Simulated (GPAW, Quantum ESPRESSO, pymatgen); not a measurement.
## HgSe: is the PBE cell converged?

A determination of HgSe (Inorganic Materials (USSR) (see: Izv.Akad.Nauk, Neorg.Mater.) 4 30 1968; from the Crystallography Open Database) has the symmetry F-43m by its coordinates and, in the standard setting, a = 6.0780 Å; the temperature isn't stated. The entry comes from a compilation or from a paper whose title names another subject. Of 2 other database entries left by a screen for date, conditions and known doubts (one for each paper, copies merged, outliers from papers on other subjects dropped), 2 agree within 0.3 % on the edges; their volumes differ by -0.3 to +0.3 %. The runs start from another database entry of the same phase, one of these (a = 6.0720 Å). The calculations give a static lattice, without the thermal and zero-point expansion that the measured cell holds, so a cell somewhat smaller than measured can be the better one. Before PBE is judged against this, how far do numerical settings and the program move its result?

Program: Quantum ESPRESSO 7.5. Level of theory: plane-wave DFT, scalar-relativistic, without spin-orbit coupling; levels PBE, program as each step says. Results are calculated unless marked as measured.

## (1) Set-up

It takes space group F-43m (No. 216, cubic). The conventional cell has a = 6.072 Å, b = 6.072 Å, c = 6.072 Å, α = 90.00°, β = 90.00°, γ = 90.00°. Nearest to Hg lie 4 Se at 2.63 Å. Nearest to Se lie 4 Hg at 2.63 Å. Farther neighbours and most contacts between anions are not listed.

As a file:

```cif
data_structure
_symmetry_space_group_name_H-M 'P 1'
_symmetry_Int_Tables_number 1
_cell_length_a 4.2936
_cell_length_b 4.2936
_cell_length_c 4.2936
_cell_angle_alpha 60.000
_cell_angle_beta 60.000
_cell_angle_gamma 60.000
_cell_volume 55.97
loop_
_atom_site_label
_atom_site_type_symbol
_atom_site_fract_x
_atom_site_fract_y
_atom_site_fract_z
_atom_site_occupancy
Hg1 Hg 0.00000 0.00000 0.00000 1
Se2 Se 0.25000 0.25000 0.25000 1
```

## (2) PBE, the base run (Quantum ESPRESSO, GBRV 1.5 ultrasoft)

PBE is the base level; it sets the cell against which the other runs are read. The cutoff is 544 eV.

pw.in reads:

```
&control
  calculation = 'vc-relax'
  pseudo_dir = './'
  outdir = './tmp'
  disk_io = 'none'
  tstress = .true.
  tprnfor = .true.
  forc_conv_thr = 3.89e-04
  etot_conv_thr = 1.0e-4
  nstep = 60
/
&system
  ibrav = 0
  nat = 2
  ntyp = 2
  ecutwfc = 40
  ecutrho = 240
  occupations = 'smearing'
  smearing = 'fd'
  degauss = 0.00367
/
&electrons
  conv_thr = 1.0e-08
  mixing_beta = 0.4
  electron_maxstep = 120
/
&ions
/
&cell
  press_conv_thr = 0.15
/
ATOMIC_SPECIES
  Hg 200.592 hg_pbe_v1.uspp.F.UPF
  Se 78.971 se_pbe_v1.uspp.F.UPF
CELL_PARAMETERS angstrom
  0.00000000 3.03600000 3.03600000
  3.03600000 0.00000000 3.03600000
  3.03600000 3.03600000 0.00000000
ATOMIC_POSITIONS crystal
  Hg 0.00000000 0.00000000 0.00000000
  Se 0.25000000 0.25000000 0.25000000
K_POINTS automatic
  8 8 8 0 0 0
```

Launch:

```sh
OMP_NUM_THREADS=1 mpirun -n 4 pw.x -nk 4 -in pw.in > pw.x.log
```

The log of the run:

```text
Program PWSCF v.7.5 starts

     This program is part of the open-source Quantum ESPRESSO suite
     for quantum simulation of materials; please cite
         "P. Giannozzi et al., J. Phys.:Condens. Matter 21 395502 (2009);
         "P. Giannozzi et al., J. Phys.:Condens. Matter 29 465901 (2017);
         "P. Giannozzi et al., J. Chem. Phys. 152 154105 (2020);
          URL
     in publications or presentations arising from this work. More details at

     Parallel version (MPI & OpenMP), running on       4 processor cores
     Number of MPI processes:                 4
     Threads/MPI process:                     1

     MPI processes distributed on     1 nodes
     21376 MiB available memory on the printing compute node when the environment starts

     Current dimensions of program PWSCF are:
     Max number of different atomic species (ntypx) = 10
     Max number of k-points (npk) =  40000
     Max angular momentum in pseudopotentials (lmaxx) =  4
     Message from routine setup:
     using ibrav=0 with symmetry is DISCOURAGED, use correct ibrav instead

     K-points division:     npool     =       4
     Subspace diagonalization in iterative solution of the eigenvalue problem:
     a serial algorithm will be used

     G-vector sticks info
     --------------------
     sticks:   dense  smooth     PW     G-vecs:    dense   smooth      PW
     Sum        1075     733    223                23589    12939    2229

     Using Slab Decomposition

     bravais-lattice index     =            0
     lattice parameter (alat)  =       8.1136  a.u.
     unit-cell volume          =     377.6869 (a.u.)^3
     number of atoms/cell      =            2
     number of atomic types    =            2
     number of electrons       =        18.00
     number of Kohn-Sham states=           13
     kinetic-energy cutoff     =      40.0000  Ry
     charge density cutoff     =     240.0000  Ry
     scf convergence threshold =      1.0E-08
     mixing beta               =       0.4000
     number of iterations used =            8  plain     mixing
     energy convergence thresh.=      1.0E-04
     force convergence thresh. =      3.9E-04
     press convergence thresh. =      1.5E-01
     Exchange-correlation= SLA  PW   PBE  PBE
                           (   1   4   3   4   0   0   0)
     nstep                     =           60

     celldm(1)=   8.113638  celldm(2)=   0.000000  celldm(3)=   0.000000
     celldm(4)=   0.000000  celldm(5)=   0.000000  celldm(6)=   0.000000

     crystal axes: (cart. coord. in units of alat)
               a(1) = (   0.000000   0.707107   0.707107 )
               a(2) = (   0.707107   0.000000   0.707107 )
               a(3) = (   0.707107   0.707107   0.000000 )

     reciprocal axes: (cart. coord. in units 2 pi/alat)
               b(1) = ( -0.707107  0.707107  0.707107 )
               b(2) = (  0.707107 -0.707107  0.707107 )
               b(3) = (  0.707107  0.707107 -0.707107 )

     PseudoPot. # 1 for Hg read from file:
     ./hg_pbe_v1.uspp.F.UPF
     Pseudo is Ultrasoft + core correction, Zval = 12.0
     Generated by new atomic code, or converted to UPF format
     Using radial grid of  985 points,  6 beta functions with:
                l(1) =   0
                l(2) =   0
                l(3) =   1
                l(4) =   1
                l(5) =   2
                l(6) =   2
     Q(r) pseudized with  8 coefficients,  rinner =    2.000   2.000   2.000
                                                       2.000   2.000

     PseudoPot. # 2 for Se read from file:
     ./se_pbe_v1.uspp.F.UPF
     Pseudo is Ultrasoft + core correction, Zval =  6.0
     Generated by new atomic code, or converted to UPF format
     Using radial grid of  877 points,  6 beta functions with:
                l(1) =   0
                l(2) =   0
                l(3) =   1
                l(4) =   1
[...]
Q(r) pseudized with  8 coefficients,  rinner =    1.300   1.300   1.300
                                                       1.300   1.300

     atomic species   valence    mass     pseudopotential
     Hg               12.00   200.59200     Hg( 1.00)
     Se                6.00    78.97100     Se( 1.00)

     24 Sym. Ops. (no inversion) found

   Cartesian axes

     site n.     atom                  positions (alat units)
         1        Hg     tau(   1) = (   0.0000000   0.0000000   0.0000000  )
         2        Se     tau(   2) = (   0.3535534   0.3535534   0.3535534  )

     number of k points=    29  Fermi-Dirac smearing, width (Ry)=  0.0037
     [... k-point list left out ...]

     Dense  grid:    23589 G-vectors     FFT dimensions: (  45,  45,  45)

     Smooth grid:    12939 G-vectors     FFT dimensions: (  36,  36,  36)

     Estimated max dynamical RAM per process >      43.67 MB

     Estimated total dynamical RAM >     157.40 MB

     Initial potential from superposition of free atoms

     starting charge      17.9999, renormalised to      18.0000
     Starting wfcs are   13 randomized atomic wfcs

     total cpu time spent up to now is        0.8 secs

     per-process dynamical memory:    42.3 Mb

     Self-consistent Calculation

     iteration #  1     ecut=    40.00 Ry     beta= 0.40
[...]
number of atomic types    =            2
     number of electrons       =        18.00
     number of Kohn-Sham states=           13
     kinetic-energy cutoff     =      40.0000  Ry
     charge density cutoff     =     240.0000  Ry
     scf convergence threshold =      1.0E-10
     mixing beta               =       0.4000
     number of iterations used =            8  plain     mixing
     press convergence thresh. =      1.5E-01
     Exchange-correlation= SLA  PW   PBE  PBE
                           (   1   4   3   4   0   0   0)

     celldm(1)=   8.113638  celldm(2)=   0.000000  celldm(3)=   0.000000
     celldm(4)=   0.000000  celldm(5)=   0.000000  celldm(6)=   0.000000

     crystal axes: (cart. coord. in units of alat)
               a(1) = (   0.000000   0.729575   0.729575 )
               a(2) = (   0.729575   0.000000   0.729575 )
               a(3) = (   0.729575   0.729575  -0.000000 )

     reciprocal axes: (cart. coord. in units 2 pi/alat)
               b(1) = ( -0.685330  0.685330  0.685330 )
               b(2) = (  0.685330 -0.685330  0.685330 )
               b(3) = (  0.685330  0.685330 -0.685330 )

     PseudoPot. # 1 for Hg read from file:
     ./hg_pbe_v1.uspp.F.UPF
     Pseudo is Ultrasoft + core correction, Zval = 12.0
     Generated by new atomic code, or converted to UPF format
     Using radial grid of  985 points,  6 beta functions with:
[...]
Q(r) pseudized with  8 coefficients,  rinner =    2.000   2.000   2.000
                                                       2.000   2.000

     PseudoPot. # 2 for Se read from file:
     ./se_pbe_v1.uspp.F.UPF
     Pseudo is Ultrasoft + core correction, Zval =  6.0
     Generated by new atomic code, or converted to UPF format
     Using radial grid of  877 points,  6 beta functions with:
[...]
l(2) =   0
                l(3) =   1
                l(4) =   1
                l(5) =   2
                l(6) =   2
     Q(r) pseudized with  8 coefficients,  rinner =    1.300   1.300   1.300
                                                       1.300   1.300

     atomic species   valence    mass     pseudopotential
     Hg               12.00   200.59200     Hg( 1.00)
     Se                6.00    78.97100     Se( 1.00)

     24 Sym. Ops. (no inversion) found

   Cartesian axes

     site n.     atom                  positions (alat units)
         1        Hg     tau(   1) = (  -0.0000000   0.0000000  -0.0000000  )
         2        Se     tau(   2) = (   0.3647875   0.3647875   0.3647875  )

     number of k points=    29  Fermi-Dirac smearing, width (Ry)=  0.0037
     [... k-point list left out ...]

     Dense  grid:    26229 G-vectors     FFT dimensions: (  45,  45,  45)

     Smooth grid:    14211 G-vectors     FFT dimensions: (  36,  36,  36)

     Estimated max dynamical RAM per process >      47.61 MB

     Estimated total dynamical RAM >     171.21 MB

     Initial potential from superposition of free atoms

     starting charge      17.9999, renormalised to      18.0000
     Starting wfcs are   13 randomized atomic wfcs

[...]
per-process dynamical memory:    44.7 Mb

     Self-consistent Calculation

[...]
total energy              =    -151.41021784 Ry
[...]
iteration #  6     ecut=    40.00 Ry     beta= 0.40
     Davidson diagonalization with overlap
     ethr =  5.14E-08,  avg # of iterations =  2.2

     total cpu time spent up to now is       19.9 secs

     total energy              =    -151.41022028 Ry
     estimated scf accuracy    <       0.00000907 Ry

     iteration #  7     ecut=    40.00 Ry     beta= 0.40
     Davidson diagonalization with overlap
     ethr =  5.04E-08,  avg # of iterations =  2.0

     total cpu time spent up to now is       20.2 secs

     total energy              =    -151.41022277 Ry
     estimated scf accuracy    <       0.00000020 Ry

     iteration #  8     ecut=    40.00 Ry     beta= 0.40
     Davidson diagonalization with overlap
     ethr =  1.10E-09,  avg # of iterations =  4.8

     total cpu time spent up to now is       20.6 secs

     total energy              =    -151.41022281 Ry
     estimated scf accuracy    <       0.00000013 Ry

     iteration #  9     ecut=    40.00 Ry     beta= 0.40
     Davidson diagonalization with overlap
     ethr =  7.45E-10,  avg # of iterations =  2.1

     total cpu time spent up to now is       20.9 secs

     total energy              =    -151.41022286 Ry
     estimated scf accuracy    <       0.00000002 Ry

     iteration # 10     ecut=    40.00 Ry     beta= 0.40
     Davidson diagonalization with overlap
     ethr =  1.10E-10,  avg # of iterations =  2.4

     total cpu time spent up to now is       21.3 secs

     End of self-consistent calculation
     [... eigenvalues left out ...]
     the Fermi energy is     5.2585 ev

!    total energy              =    -151.41022287 Ry
     estimated scf accuracy    <          1.7E-11 Ry
     smearing contrib. (-TS)   =      -0.00004946 Ry
     internal energy E=F+TS    =    -151.41017341 Ry

     The total energy is F=E-TS. E is the sum of the following terms:
     one-electron contribution =     -31.84710391 Ry
     hartree contribution      =      28.61545032 Ry
     xc contribution           =     -68.71634088 Ry
     ewald contribution        =     -79.46217894 Ry

     convergence has been achieved in  10 iterations

     Forces acting on atoms (cartesian axes, Ry/au):

     atom    1 type  1   force =     0.00000000    0.00000000   -0.00000000
     atom    2 type  2   force =    -0.00000000   -0.00000000    0.00000000

     Total force =     0.000000     Total SCF correction =     0.000000

     Computing stress (Cartesian axis) and pressure

          total   stress  (Ry/bohr**3)                   (kbar)     P=        0.02
   0.00000016   0.00000000   0.00000000            0.02        0.00        0.00
   0.00000000   0.00000016   0.00000000            0.00        0.02        0.00
   0.00000000   0.00000000   0.00000016            0.00        0.00        0.02

     Message from routine punch:
     Nothing written, as per user request (disk_io='none')

     [... timings left out ...]
=------------------------------------------------------------------------------=
   JOB DONE.
=------------------------------------------------------------------------------=
```

The job ended after 22 s (4 MPI ranks of Arm Neoverse V2, shared host; peak memory 0.38 GiB; 88 s of CPU time).

Relaxation path:

```csv
step,energy less that of the first step (eV),largest force (eV/Å),volume (Å³)
1,0.0000,0.0000,55.97
2,-0.0385,0.0000,57.42
3,-0.0655,0.0000,59.04
4,-0.0792,0.0000,61.17
5,-0.0794,0.0000,61.45
6,-0.0794,0.0000,61.47
7,-0.0802,0.0000,61.47
```

```csv
"conventional cell, symmetrised",before,after,change
a (Å),6.072,6.265,+3.2 %
b (Å),6.072,6.265,+3.2 %
c (Å),6.072,6.265,+3.2 %
volume (Å³/atom),27.98,30.74,+9.8 %
```

The relaxed structure:

```
Hg Se
1.0
     0.00000    3.13247    3.13247
     3.13247    0.00000    3.13247
     3.13247    3.13247    0.00000
Hg Se
1 1
Direct
  0.00000 0.00000 0.00000
  0.25000 0.25000 0.25000
```

Quantum ESPRESSO ends a cell relaxation with one calculation on a basis chosen anew, whose energy isn't comparable with those of the walk. The program keeps the symmetry of the start, so no distortion to lower symmetry was tested.

Conventional cell: a = 6.2649 Å (+3.08 %); volume 30.737 Å³ an atom.

PBE: volume error +9.5 %.

## (3) PBE, k-mesh 4×4×4

This run takes the base input with another k-mesh, to see whether the cell has converged in Brillouin-zone sampling.

pw.in: that of step 2 with these lines changed.

```diff
@@ -42,2 +42,2 @@
 K_POINTS automatic
-  8 8 8 0 0 0
+  4 4 4 0 0 0
```

The log of the run:

```text
[banner, memory and clock lines left out]
Program PWSCF v.7.5 starts

          URL

     Message from routine setup:
     using ibrav=0 with symmetry is DISCOURAGED, use correct ibrav instead

     G-vector sticks info

     bravais-lattice index     =            0
     lattice parameter (alat)  =       8.1136  a.u.
     unit-cell volume          =     377.6869 (a.u.)^3
     number of atoms/cell      =            2
[...]
Total force =     0.000000     Total SCF correction =     0.000000

     Computing stress (Cartesian axis) and pressure

          total   stress  (Ry/bohr**3)                   (kbar)     P=        0.02
[...]
0.00000000   0.00000014   0.00000000            0.00        0.02        0.00
  -0.00000000  -0.00000000   0.00000014           -0.00       -0.00        0.02

     Message from routine punch:
     Nothing written, as per user request (disk_io='none')

     [... timings left out ...]
[key lines of the parts left out:]
!    total energy              =    -151.40626605 Ry
the Fermi energy is     5.1599 ev
convergence has been achieved in  10 iterations
```

The job ended after 11 s (4 MPI ranks; peak memory 0.37 GiB).

Conventional cell: a = 6.2799 Å (+3.32 %); volume 30.958 Å³ an atom.

PBE, k-mesh 4×4×4: volume error +10.3 %, against +9.5 % for PBE; the edges move by 0.24 % at most.

## (4) PBE, cutoff 735 eV

This run takes the base input with another plane-wave cutoff, for wavefunctions and density alike. Stress converges more slowly with the basis than energy does, so cells feel a low cutoff first.

pw.in: that of step 3 with these lines changed.

```diff
@@ -15,4 +15,4 @@
   ntyp = 2
-  ecutwfc = 40
-  ecutrho = 240
+  ecutwfc = 54
+  ecutrho = 324
   occupations = 'smearing'
@@ -42,2 +42,2 @@
 K_POINTS automatic
-  4 4 4 0 0 0
+  8 8 8 0 0 0
```

The log of the run:

```text
[banner, memory and clock lines left out]
Program PWSCF v.7.5 starts

          URL

     Message from routine setup:
     using ibrav=0 with symmetry is DISCOURAGED, use correct ibrav instead

     G-vector sticks info

     bravais-lattice index     =            0
     lattice parameter (alat)  =       8.1136  a.u.
     unit-cell volume          =     377.6869 (a.u.)^3
     number of atoms/cell      =            2
[...]
Total force =     0.000000     Total SCF correction =     0.000000

     Computing stress (Cartesian axis) and pressure

          total   stress  (Ry/bohr**3)                   (kbar)     P=       -0.22
[...]
0.00000000  -0.00000148  -0.00000000            0.00       -0.22       -0.00
   0.00000000  -0.00000000  -0.00000148            0.00       -0.00       -0.22

     Message from routine punch:
     Nothing written, as per user request (disk_io='none')

     [... timings left out ...]
[key lines of the parts left out:]
!    total energy              =    -151.41049366 Ry
the Fermi energy is     5.2628 ev
convergence has been achieved in  10 iterations
```

Wall time 30 s (4 MPI ranks); peak memory 0.46 GiB; 2 min of CPU time.

Conventional cell: a = 6.2642 Å (+3.06 %); volume 30.726 Å³ an atom.

PBE, cutoff 735 eV: volume error +9.5 %, against +9.5 % for PBE; the edges move by 0.01 % at most.

## (5) PBE, cutoff 408 eV

This run takes the base input with another plane-wave cutoff, for wavefunctions and density alike. Stress converges more slowly with the basis than energy does, so cells feel a low cutoff first.

pw.in: that of step 4 with these lines changed.

```diff
@@ -15,4 +15,4 @@
   ntyp = 2
-  ecutwfc = 54
-  ecutrho = 324
+  ecutwfc = 30
+  ecutrho = 180
   occupations = 'smearing'
```

The log of the run:

```text
[banner, memory and clock lines left out]
Program PWSCF v.7.5 starts

          URL

     Message from routine setup:
     using ibrav=0 with symmetry is DISCOURAGED, use correct ibrav instead

     G-vector sticks info

     bravais-lattice index     =            0
     lattice parameter (alat)  =       8.1136  a.u.
     unit-cell volume          =     377.6869 (a.u.)^3
     number of atoms/cell      =            2
[...]
Total force =     0.000000     Total SCF correction =     0.000000

     Computing stress (Cartesian axis) and pressure

          total   stress  (Ry/bohr**3)                   (kbar)     P=        0.03
[...]
0.00000000   0.00000020  -0.00000000            0.00        0.03       -0.00
   0.00000000  -0.00000000   0.00000020            0.00       -0.00        0.03

     Message from routine punch:
     Nothing written, as per user request (disk_io='none')

     [... timings left out ...]
[key lines of the parts left out:]
!    total energy              =    -151.40991239 Ry
the Fermi energy is     5.2614 ev
convergence has been achieved in  12 iterations
```

Elapsed: 14 s, on 4 MPI ranks; peak memory 0.32 GiB; 55 s of CPU time.

Conventional cell: a = 6.2646 Å (+3.07 %); volume 30.731 Å³ an atom.

PBE, cutoff 408 eV: volume error +9.5 %, against +9.5 % for PBE; the edges move by 0.01 % at most.

(Continued in part 2 of 2.)

[Logs are printed without paths, hosts, clocks, repeated set-up lines and the standing remarks that a program may print on its own settings, such as how far it seeks lower states.]

[Hosts, paths, dates, database ids (printed as entryN), source tags and the programs' standing remarks are cut or masked in the printed files.]

[Quantum ESPRESSO's closing line is left out.]
